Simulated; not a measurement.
# V_N in AlN (F-43m), charge +3, part 2 of 2

How does the lattice of AlN (F-43m) respond to V_N at charge +3, and which states lie at the filling edge? The model is a cell of 96 host atoms with 1 N taken out.

Plane-wave PAW DFT, r2SCAN; relaxation and single points of a defect supercell at fixed charge in a uniform background.

So far: Set-up; Relaxation, r2SCAN.

## (3) Levels and charges at this geometry

Level of this step: plane-wave PAW DFT, r2SCAN; single point of a charged defect supercell on the structure relaxed with r2SCAN; PAW set soft_1.

The relaxed structure is kept and the sampling changed to a 2×2×2 shifted mesh. This run also reports how far each state near the gap is spread.

The sampling is now a 2×2×2 shifted mesh.

Input file qp3.point/input.yaml:

```yaml
crystal:
  checkpoint: "../qp3.relax_smeared.run"
  host: checkpoint
total_charge: 3
basis:
  ecutwfc: 500
  xc_grid: 2
hamiltonian:
  xc: r2scan
  pseudopotentials: { kind: paw, paw: { folder: soft_1 } }
kpoints:
  mp_grid: { grid: [2, 2, 2], shift: [0.5, 0.5, 0.5] }
scf:
  occupations: { method: fermi_dirac, width: 0.01 }
  max_iter: 80
output:
  forces: true
  eigenvalues: true
  charged_corrections:
    epsilon: 4.64
    static_epsilon: 8.51
    defect_position: [0.416667, 0.5625, 0.5625]
  eigenstates: { localisation: true }
  populations: true
  band_densities: [{ bands: [v1, v1] }, { bands: [c1, c1] }]
  write_density: true
  write_potential: true
  volumetric_format: npy
checkpoint:
  read: "../qp3.relax_smeared.run"
  write: "../qp3.point.run"
  compress: false
  write_wavefunctions: false
  write_every: 100000
```

On the command line:

```console
> dft run input.yaml --threads 4 --pin off --max-ram 15073MiB --backend cpu --events-out ev --progress --plain --runs-dir out
```

Numbers of over 12 decimals in the logs are rounded to 6 here.

Output:

```text
[...]
crystal.checkpoint: the structure is that of <dir>, a `relax` run, at its step 7: its result, under r2scan at a charge of 3 e; 95 atoms read, 0 with a starting moment; crystal.structure_sha256 for this input is
[...]
Crystal: 95 atoms, lattice volume = 1001.070 Å³
Basis set: ecut = 500 eV, 25403 PW (Γ), exchange–correlation on 144×192×192 points (8 copies of the dense FFT grid, shifted against one another)
Bands: 283, of which v1, the nominal top of the filled ones, is band 188 counted from 1 (187 counted from 0)
Symmetry: 1 space group operations
[...]
k-points: 4 of 8 (time reversal used)
[...]
Stability of the state it starts from, as read at its close in the unpolarized treatment: not read negative (Ritz values of 1 − χ₀K, real part plus size of imaginary part, from 1.1 to 1.7, by its mixing steps under no symmetry)
[...]
SCF iter   6: F=-44199.767656 eV  HF=-44199.767656 eV  |F-HF|=1.14e-8  |Δ(HF+E_count)|=   1.23e-7  Δρ=2.20e-6  dr2=4.82e-8  dr2_τ=6.85e-9  ethr=2.66e-11  ⟨swp⟩=18.0  Hψ=9074  notcnv=0
SCF 1 converged in 6 iterations: F = -44199.767656 eV  dr2 = 4.82e-8
[...]
SCF converged after 6 iterations
Free energy (F): -44199.767656 eV
[...]
Internal energy: -44199.767656 eV  (E = F + TS)
E sigma→0 (E₀):  -44199.767656 eV
Fermi energy:    7.636820 eV
[...]
--- Forces (eV/Å), atoms counted from 1 ---
  atom   1  Al     0.00786967     0.00340487    -0.00346574
  atom   2  N     -0.00538671     0.00317671     0.00515730
  [... 19 atoms left out ...]
  atom  22  N     -0.01732949    -0.00465335    -0.00196950
  [... 23 atoms left out ...]
  atom  46  N     -0.01283790     0.02006496     0.00284034
  [... 5 atoms left out ...]
  atom  52  N     -0.01393781    -0.00159738     0.02585354
  atom  53  Al     0.05282881     0.01962270     0.01020268
  atom  54  Al    -0.00294447    -0.02894550     0.02649856
  [... 4 atoms left out ...]
  atom  59  N     -0.01571027    -0.00443162     0.01493541
  atom  60  Al    -0.00223398     0.03230220    -0.02416072
  atom  61  N     -0.02810176    -0.01286484    -0.00706320
  [... 22 atoms left out ...]
  atom  84  Al     0.06256159    -0.01753213    -0.00715814
  atom  85  N     -0.02919072     0.01807263     0.01913734
  [... 10 atoms left out ...]
  max |Σ_I F_I| component: 2.88e-2 eV/Å
--- Charged-cell corrections in eV (Makov–Payne, q = +3.000 e, ε = 4.640 of the electrons, 8.510 with the ions) ---
[...]
E_corr1          = +3.977279  (monopole, q²α_M/2εL)
  F Makov-Payne    = n/a  (the rows are of the electrons' constant alone; dft place-levels tells what screens the charge)
[...]
--- Band table (eV) ---
[...]
[... further k-points left out ...]
--- Löwdin populations: 95 sites ---
  site symbol       q [e]
     0     Al      1.8711
     1      N      6.0334
  [... 19 atoms left out ...]
    21      N      6.0241
  [... 23 atoms left out ...]
    45      N      6.0232
  [... 5 atoms left out ...]
    51      N      6.0232
    52     Al      1.8422
    53     Al      1.8436
  [... 4 atoms left out ...]
    58      N      6.0230
    59     Al      1.8436
    60      N      6.0250
  [... 22 atoms left out ...]
    83     Al      1.8424
    84      N      6.0237
  [... 10 atoms left out ...]
  spilling = 0.007900 (of n_electrons = 376.000000)
--- Band densities, each state counted as filled ---
  window                                       electrons  max residual (eV)  cut levels
  bands: [v1, v1]                               2.000000            9.5e-10           0
  bands: [c1, c1]                               2.000000             6.5e-5           0
```

Elapsed: 2.5 min, on 4 threads of Arm Neoverse V2, shared host; peak memory 6.6 GiB.

Under r2SCAN at a 2×2×2 shifted mesh the largest force component on this structure is 0.06 eV/Å.

From eigenstates.tsv, first k-point; energies on the run's zero. The participation number counts the atoms that a state is spread over, of 95; bands count from 0.

| spin | band | energy (eV) | occupation | participation | largest share on | share |
| --- | --- | --- | --- | --- | --- | --- |
| both | 182 | 6.367 | 2.00 | 41.3 | N63 | 0.07 |
| both | 183 | 6.420 | 2.00 | 47.7 | N79 | 0.04 |
| both | 184 | 6.445 | 2.00 | 35.9 | N65 | 0.07 |
| both | 185 | 6.508 | 2.00 | 48.7 | N89 | 0.04 |
| both | 186 | 6.641 | 2.00 | 36.2 | N65 | 0.07 |
| both | 187 | 6.668 | 2.00 | 36.1 | N73 | 0.06 |
| both | 188 | 8.604 | 0.00 | 11.1 | Al53 | 0.15 |
| both | 189 | 10.795 | 0.00 | 75.2 | Al53 | 0.03 |
| both | 190 | 11.218 | 0.00 | 43.5 | Al84 | 0.10 |
| both | 191 | 11.563 | 0.00 | 31.6 | Al53 | 0.12 |
| both | 192 | 11.714 | 0.00 | 67.0 | Al54 | 0.05 |

Under r2SCAN at the first k-point of a 2×2×2 shifted mesh, the highest filled state is spread over 36 of 95 atoms, and the lowest empty one, 1.94 eV above it, is spread over 11 of 95 atoms.

Löwdin populations of the atoms near the centre, and their excess over far atoms of the same element, which can also hold differences between inequivalent host sites (the log counts sites from 0):

| atom | distance from the centre (Å) | electrons | excess |
| --- | --- | --- | --- |
| Al53 | 2.30 | 1.842 | -0.027 |
| Al84 | 2.30 | 1.842 | -0.027 |
| Al60 | 2.32 | 1.844 | -0.026 |
| Al54 | 2.32 | 1.844 | -0.026 |
| N85 | 3.08 | 6.024 | -0.008 |
| N22 | 3.08 | 6.024 | -0.008 |
| N59 | 3.09 | 6.023 | -0.009 |
| N52 | 3.09 | 6.023 | -0.009 |

Smooth density of the highest filled band in the bc plane at fractional x = 0.417, through the centre, with atoms of N within 0.45 Å of it.

Values in units of 1e-2 Å⁻³, 13 rows by 16 columns, each cell a mean:
```
0.1 0.1 0.1 0.0 0.0 0.1 0.1 0.0 0.0 0.1 0.2 0.1 0.1 0.1 0.1 0.1
1.1 0.6 0.0 0.0 0.1 0.1 0.0 0.0 0.1 0.0 0.0 0.2 1.1 0.3 0.0 0.1
1.1 2.0 0.3 0.0 0.2 0.3 0.1 0.0 0.2 0.3 0.1 0.1 1.0 1.8 0.4 0.1
0.1 0.4 0.2 0.0 0.0 0.0 0.0 0.0 0.0 0.0 0.1 0.0 0.1 0.4 0.3 0.1
1.0 0.3 0.0 0.0 0.1 0.0 0.0 0.0 0.0 0.0 0.0 0.0 0.1 0.0 0.0 0.2
1.3 1.6 0.1 0.0 0.2 0.2 0.0 0.0 0.0 0.0 0.0 0.0 0.2 0.3 0.0 0.0
0.2 1.1 0.3 0.0 0.0 0.2 0.1 0.0 0.0 0.0 0.0 0.0 0.0 0.2 0.0 0.0
0.3 0.1 0.0 0.1 0.2 0.0 0.0 0.0 0.0 0.0 0.0 0.0 0.0 0.0 0.0 0.1
1.1 1.0 0.1 0.1 1.1 0.7 0.1 0.0 0.3 0.2 0.0 0.0 0.2 0.2 0.0 0.1
0.4 1.1 0.2 0.0 0.2 1.0 0.4 0.0 0.0 0.2 0.1 0.0 0.1 0.2 0.0 0.0
0.1 0.1 0.0 0.0 0.1 0.0 0.0 0.1 0.1 0.0 0.0 0.1 0.1 0.0 0.0 0.0
1.0 1.0 0.1 0.2 1.0 0.6 0.1 0.3 1.4 0.5 0.1 0.2 1.3 0.8 0.1 0.1
1.2 1.7 0.3 0.1 0.8 1.3 0.4 0.1 0.8 1.9 0.8 0.1 1.0 1.8 0.6 0.1
```
Columns run along b (12.4 Å), rows up along c (12.4 Å). Atoms in or near the plane, at fractional coordinates: N at (0.06, 0.06), N at (0.06, 0.31), N at (0.06, 0.56), N at (0.06, 0.81), N at (0.31, 0.06), N at (0.31, 0.31), N at (0.31, 0.56), N at (0.31, 0.81), N at (0.56, 0.06), N at (0.56, 0.31), N at (0.56, 0.81), N at (0.81, 0.06), N at (0.81, 0.31), N at (0.81, 0.56) and more.

Smooth density of the lowest empty band in the bc plane at fractional x = 0.417, through the centre, with atoms of N within 0.45 Å of it.

Values in units of 1e-2 Å⁻³, 13 rows by 16 columns, each cell a mean:
```
0.0 0.0 0.1 0.3 0.2 0.0 0.0 0.1 0.4 0.2 0.0 0.0 0.0 0.0 0.0 0.0
0.0 0.0 0.1 0.7 2.0 0.2 0.1 0.1 1.2 1.4 0.1 0.0 0.0 0.0 0.0 0.0
0.0 0.1 0.0 0.1 1.0 3.6 0.6 0.2 1.8 2.9 0.1 0.0 0.1 0.1 0.0 0.0
0.0 0.0 0.0 0.0 0.2 0.6 0.4 2.4 2.2 0.8 0.2 0.1 0.0 0.0 0.0 0.0
0.0 0.0 0.1 0.2 0.2 0.3 0.9 5.0 8.0 4.5 1.0 0.2 0.3 0.2 0.1 0.0
0.6 0.7 0.2 0.8 2.6 3.8 0.8 5.1 9.8 9.6 5.6 1.2 3.1 2.5 1.0 0.2
0.1 0.1 0.1 0.2 0.6 0.5 0.4 2.4 7.1 7.8 7.0 3.6 0.5 0.5 0.4 0.2
0.0 0.0 0.0 0.0 0.0 0.0 0.1 0.2 1.0 1.6 1.8 1.0 0.3 0.2 0.0 0.0
0.0 0.0 0.0 0.0 0.0 0.1 0.0 0.1 1.9 2.9 0.2 0.2 3.5 1.1 0.1 0.0
0.0 0.0 0.0 0.0 0.0 0.0 0.0 0.1 1.4 2.1 0.2 0.1 0.1 2.1 1.2 0.2
0.1 0.0 0.0 0.0 0.0 0.0 0.0 0.0 0.2 0.4 0.2 0.0 0.0 0.1 0.4 0.2
0.6 0.1 0.0 0.0 0.0 0.0 0.0 0.0 0.3 0.5 0.0 0.0 0.1 0.0 0.0 0.1
0.1 0.7 0.2 0.0 0.0 0.1 0.0 0.0 0.3 0.6 0.0 0.0 0.0 0.0 0.0 0.0
```
Columns run along b (12.4 Å), rows up along c (12.4 Å). Atoms in or near the plane, at fractional coordinates: N at (0.06, 0.06), N at (0.06, 0.31), N at (0.06, 0.56), N at (0.06, 0.81), N at (0.31, 0.06), N at (0.31, 0.31), N at (0.31, 0.56), N at (0.31, 0.81), N at (0.56, 0.06), N at (0.56, 0.31), N at (0.56, 0.81), N at (0.81, 0.06), N at (0.81, 0.31), N at (0.81, 0.56) and more.

Electrostatic potential energy in the bc plane at fractional x = 0.417, through the centre, with atoms of N within 0.45 Å of it. With pseudopotentials it is smooth inside the atoms' cores, unlike the true potential.

Ten even steps from '0' (-41 eV) to '9' (11 eV), each cell a mean:
```
67999976668999976668999866678999866
77899998778999998778999987778999987
87899999988999999878999999878999999
52269999841379889831489999722599999
72016888851027777840038888830058888
77547876677447866686458766776468766
67999976668999987789999866678999866
77899998778999999889999987778999987
87899999977999999999999999878999999
51269999841379999999999999721599999
72016888861027999999999999830058888
77547866677447877889999887775468766
67899976668999766689999987667899866
67899997777999976679999998767899987
87899999977999998878999999877899999
52269999941379999831489999722589999
72016888861027888840038888830058888
77547876677547866776458766775468766
67899976667999876668999866678999866
67899998767999987668999987678999987
87899999988999999878999999878999999
52269999941379999831489999722599999
72016888861027888840038888830058888
77547866677447866676458766776468766
```
Columns run along b (12.4 Å; values clipped at the 3rd and 97th percentile), rows up along c (12.4 Å). Atoms in or near the plane, at fractional coordinates: N at (0.06, 0.06), N at (0.06, 0.31), N at (0.06, 0.56), N at (0.06, 0.81), N at (0.31, 0.06), N at (0.31, 0.31), N at (0.31, 0.56), N at (0.31, 0.81), N at (0.56, 0.06), N at (0.56, 0.31), N at (0.56, 0.81), N at (0.81, 0.06), N at (0.81, 0.31), N at (0.81, 0.56) and more.

From the caveats of place-levels on the r2SCAN run of this state at a 2×2×2 shifted mesh, each cut to its opening words:

- charge +3: it parts from the run that its charge is read beside by 3 carriers, of which the mean alone is read, by its potential at epsilon 4.64, taken for that of held [...]
- charge +3: its alignment with the host at atomic sites is doubtful: the mean over the far sites moves by -0.1317 eV from their farther parts to their nearer, more than [...]
- charge +3: the far atoms show a dipole or second moment of the defect's charge, for which the correction takes or leaves out 0.084 eV: further moments aren't read, and [...]

## (4) What came out

| Property | Result |
| --- | --- |
| charge | +3 |
| total moment | none, the run has no spin polarisation |
| energy gained in the first finished relaxation of this state as set up | 4.69 eV, from the randomly displaced start |
| largest displacement from the ideal sites | 0.43 Å |
| atoms nearest to the centre | Al 2.30, Al 2.30, Al 2.32, Al 2.32, N 3.08, N 3.08, N 3.09, N 3.09, N 3.09, N 3.09, N 3.10, N 3.10, N 3.10, N 3.10 Å |
| highest filled state at the first k-point | spread over 36 of 95 atoms |
| lowest empty state at the first k-point | 1.94 eV above it, spread over 11 of 95 atoms |

**Reading.** At charge +3 the cell relaxes by 4.69 eV from its start (a figure that depends in part on that start) in its first finished relaxation; after the last one (r2SCAN) atoms stand up to 0.43 Å from the ideal sites; at the first k-point the highest filled state is spread over 36 of 95 atoms and the lowest empty one lies 1.94 eV above it. place-levels (r2SCAN) holds charge +3 at 0 μB (lowest) and 2 μB (0.76 eV over the lowest), and puts (+3/+2) at -0.06 eV above the valence top, with a gap of 3.93 eV. The energy fell by 4.688 eV from the randomly displaced start; against the sites as typed, Al60 ends farthest off, by 0.43 Å, once the mean shift is taken out. Against a neutral run at the same places, place-levels reads the difference in charge as narrow (1.25 Å where it is widest against the cell, wide from 1.31 Å); the carrier so read can be that of either run. Fixed occupations did not converge here, and a width of 0.01 eV did. Keep in mind: r2SCAN makes the gap too small and tends to spread out bound carriers.

[Logs are printed without paths, hosts, clocks, repeated set-up lines and the standing remarks that a program may print on its own settings, such as how far it seeks lower states.]

[Hosts, paths, dates, database ids (printed as entryN), source tags and the programs' standing remarks are cut or masked in the printed files.]

[A defect's name tells the site on which it was built; relaxed atoms can leave that site.]

[For some hosts the program warned that the k-mesh of the response run may be too coarse for force constants and the static dielectric constant; such warnings are not shown here.]
